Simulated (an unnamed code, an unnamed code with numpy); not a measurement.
# InP: band edges against volume, part 3 of 3

How do the gap and the masses of InP follow its volume? The cell was relaxed beforehand at this level; its volume lies 2.3 % over that of the starting entry.

unnamed code; DFT r2SCAN, spin-orbit coupling, plane waves, PAW; PAW set soft_1.

So far, gap on the ground-state mesh (eV): step 2 (tight relaxation) 1.00; step 12 (band edges, V/V0 = 1.04) 0.772; step 14 (band edges, V/V0 = 0.94) 1.36; step 16 (band edges, V/V0 = 1.06) 0.661; step 18 (band edges, V/V0 = 0.91) 1.55.

The database entry behind the starting cell differs from later determinations by our own check (0.1 to 0.3 % short, probably kX units), so it need not match the best structure at ambient conditions.

## Step 19: Cell, V/V0 = 0.88

The cell differs from the one that the last finished run ended in (a 4.047 → 4.002 Å, b 4.047 → 4.002 Å, c 4.047 → 4.002 Å).

input.yaml reads:

```yaml
crystal:
  lattice:
    - [0.0, 2.8295367134, 2.8295367134]
    - [2.8295367134, 0.0, 2.8295367134]
    - [2.8295367134, 2.8295367134, 0.0]
  atoms:
    - { symbol: In, position: [0.0, 0.0, 0.0] }
    - { symbol: P, position: [0.75, 0.75, 0.75] }
kpoints:
  mp_grid: { grid: [6, 6, 6] }
hamiltonian:
  xc: r2scan
  pseudopotentials: { kind: paw_fr, paw: { folder: soft_1 } }
scf:
  occupations: { method: gaussian, width: 0.02 }
output:
  forces: true
  stress: true
  eigenvalues: true
magnetization:
  noncollinear: true
  spin_orbit: true
```

The run is started by

```bash
$ dft run input.yaml --threads 4 --pin off --max-ram 9216MiB --backend cpu --events-out ev --progress --plain --runs-dir out
```

Numbers of over 12 decimals in the logs are rounded to 6 here.

The program printed:

```text
[...]
Crystal: 2 atoms, lattice volume = 45.308 Å³
Basis set: ecut = 500 eV, 1139 PW (Γ), exchange–correlation on 120×120×120 points (64 copies of the dense FFT grid, shifted against one another)
Bands: 26, of which v1, the nominal top of the filled ones, is band 18 counted from 1 (17 counted from 0)
[...]
k-point 1: bands = [... 14 lower, 7.8709, 7.8709, 7.9462, 7.9635, 10.8739, 10.8739, 12.9972, 12.9972, ... 4 higher]
  k-point 2: bands = [... 14 lower, 7.2845, 7.2845, 7.3861, 7.4011, 10.5913, 10.5913, 13.4170, 13.4170, ... 4 higher]
  k-point 15: bands = [... 14 lower, 4.7987, 4.9094, 4.9631, 4.9822, 11.7676, 11.8273, 12.4207, 12.4250, ... 4 higher]
[key lines of the parts left out:]
SCF converged after 7 iterations
Magnetization: |M| = 0.0000 μB,  M = (+0.0000, +0.0000, +0.0000) μB
Free energy (F): -6361.724511 eV
Fermi energy:    9.186435 eV
P = ⅓ Tr σ = 11.6929 GPa (116.929 kbar)
```

Wall time 4.1 s (4 threads of Intel Xeon at 2.70GHz, shared host); peak memory 0.58 GiB; 12 s of CPU time.

The pressure is 11.69 GPa.

The run ends at a pressure of 11.69 GPa.

## Step 20: Band edges, V/V0 = 0.88

input.yaml, the sections that differ from step 19:

```yaml
scf:
  occupations: { method: gaussian, width: 0.01 }
  n_extra_bands: 16
output:
  eigenvalues: true
  eigenstates:
    kpoints:
      - [0.0, 0.0, 0.0]
      - [0.0, 0.003602678, 0.003602678]
      - [0.003602678, 0.0, 0.003602678]
      - [0.003602678, 0.003602678, 0.0]
      - [0.002547478, 0.002547478, 0.005094956]
      - [-0.002547478, 0.002547478, 0.0]
      - [0.002547478, 0.005094956, 0.002547478]
      - [-0.002547478, 0.0, 0.002547478]
      [... 151 more points cut here ...]
checkpoint:
  read: start.run
  write: ck
  compress: false
  write_wavefunctions: false
  write_every: 100000
# crystal, kpoints, hamiltonian, magnetization: as in step 19
```

The program printed:

```text
[...]
Crystal: 2 atoms, lattice volume = 45.308 Å³
Basis set: ecut = 500 eV, 1139 PW (Γ), exchange–correlation on 120×120×120 points (64 copies of the dense FFT grid, shifted against one another)
Bands: 34, of which v1, the nominal top of the filled ones, is band 18 counted from 1 (17 counted from 0)
Symmetry: 24 space group operations + 24 with time reversal
[...]
k-point 0: bands = [... 14 lower, 8.3195, 8.3195, 8.3195, 8.3195, 10.0532, 10.0532, 12.3614, 12.3614, ... 12 higher]
  k-point 1: bands = [... 14 lower, 7.8709, 7.8709, 7.9462, 7.9635, 10.8739, 10.8739, 12.9973, 12.9973, ... 12 higher]
  k-point 2: bands = [... 14 lower, 7.2845, 7.2845, 7.3861, 7.4011, 10.5913, 10.5913, 13.4170, 13.4170, ... 12 higher]
  k-point 15: bands = [... 14 lower, 4.7987, 4.9094, 4.9631, 4.9822, 11.7676, 11.8273, 12.4207, 12.4250, ... 12 higher]
[key lines of the parts left out:]
SCF converged after 2 iterations
Magnetization: |M| = 0.0000 μB,  M = (+0.0000, +0.0000, +0.0000) μB
Free energy (F): -6361.724511 eV
Fermi energy:    9.186384 eV
```

Wall time 19 s (4 threads); peak memory 0.68 GiB; 71 s of CPU time.

Principal masses from central differences at 0.008 and 0.03 1/Å; none where several bands meet, where no mass tensor could be fitted or where the gap at the point is too small for a parabola. Band extrema:

```csv
band,point,k1,k2,k3,valleys in the zone,degeneracy,E - E_VBM (eV),direct gap there (eV),m1 (m_e),m2 (m_e),m3 (m_e),DOS mass of one valley (m_e),conductivity mass (m_e),non-parabolicity (1/eV)
conduction,Γ,0,0,0,1,2,1.734,1.734,0.116,0.116,0.116,0.116,0.116,0.76
valence,Γ,0,0,0,1,4,0,1.734,-,-,-,-,-,-
conduction,X,0,-0.5,-0.5,3,2,1.779,4.569,0.247,0.247,1.86,0.484,0.347,-
```

The gap is 1.734 eV, +733 meV against the first member of the series.

## Step 21: The series

This step: DFT r2SCAN, spin-orbit coupling, plane waves, PAW; PAW set soft_1 (unnamed code with numpy post-processing).

Volume imposed; symmetry fixes shape and sites; hole masses are thermal values and scatter by a few per cent. Series, by row:

```csv
V/V0,strain of the first free axis,strain of the second free axis,pressure (GPa),volume (Å³/atom),gap (eV),VBM,CBM,electron conductivity mass (m_e),hole conductivity mass (m_e),next valence level below the top (eV)
0.88,-,-,11.69,22.65,1.734,Γ,Γ,0.116,0.515,0.0937
0.91,-,-,8.01,23.43,1.545,Γ,Γ,0.105,0.537,0.0937
0.94,-,-,4.89,24.2,1.36,Γ,Γ,0.0947,0.558,0.0936
0.96,-,-,3.08,24.71,1.238,Γ,Γ,0.0876,0.572,0.0935
0.98,-,-,1.45,25.23,1.119,Γ,Γ,0.0805,0.586,0.0933
1,-,-,0,25.74,1.001,Γ,Γ,0.0734,0.6,0.0931
1.02,-,-,-1.3,26.26,0.8852,Γ,Γ,0.0661,0.613,0.0929
1.04,-,-,-2.46,26.77,0.7717,Γ,Γ,0.0589,0.626,0.0927
1.06,-,-,-3.5,27.29,0.6605,Γ,Γ,0.0516,0.64,0.0924
```

## Step 22: Outcome

```yaml
v_v0_0p88: gap 1.734 eV, electron conductivity mass 0.116 mₑ, pressure 11.7 GPa
v_v0_0p91: gap 1.545 eV, electron conductivity mass 0.105 mₑ, pressure 8.0 GPa
v_v0_0p94: gap 1.360 eV, electron conductivity mass 0.0947 mₑ, pressure 4.9 GPa
v_v0_0p96: gap 1.238 eV, electron conductivity mass 0.0876 mₑ, pressure 3.1 GPa
v_v0_0p98: gap 1.119 eV, electron conductivity mass 0.0805 mₑ, pressure 1.4 GPa
v_v0_1: gap 1.001 eV, electron conductivity mass 0.0734 mₑ, pressure 0.0 GPa
v_v0_1p02: gap 0.885 eV, electron conductivity mass 0.0661 mₑ, pressure -1.3 GPa
v_v0_1p04: gap 0.772 eV, electron conductivity mass 0.0589 mₑ, pressure -2.5 GPa
v_v0_1p06: gap 0.660 eV, electron conductivity mass 0.0516 mₑ, pressure -3.5 GPa
```

**Reading.** A parabola through the 5 volumes nearest rest with the conduction minimum at Γ gives dE_g/dlnV = -5.83 eV at V/V0 = 1, and the pressures give a bulk modulus of 69 GPa there, so the gap moves by 85 meV/GPa. The structure type is kept, and no dislocations or phase changes relieve the strain. Masses in the series are curvatures where the edge is a single band and thermal averages where it is degenerate or crowded, so they are not all alike in kind. Semilocal functionals usually give gaps that are too small, and light masses that are too light along with them. The PAW files were made for PBE, whichever functional acts on the valence electrons.

[Launcher and loader lines and one remark on files are left out of these logs.]

[Logs are printed without paths, hosts, clocks, repeated set-up lines and the standing remarks that a program may print on its own settings, such as how far it seeks lower states.]

[Hosts, paths, dates, database ids (printed as entryN), source tags and the programs' standing remarks are cut or masked in the printed files.]
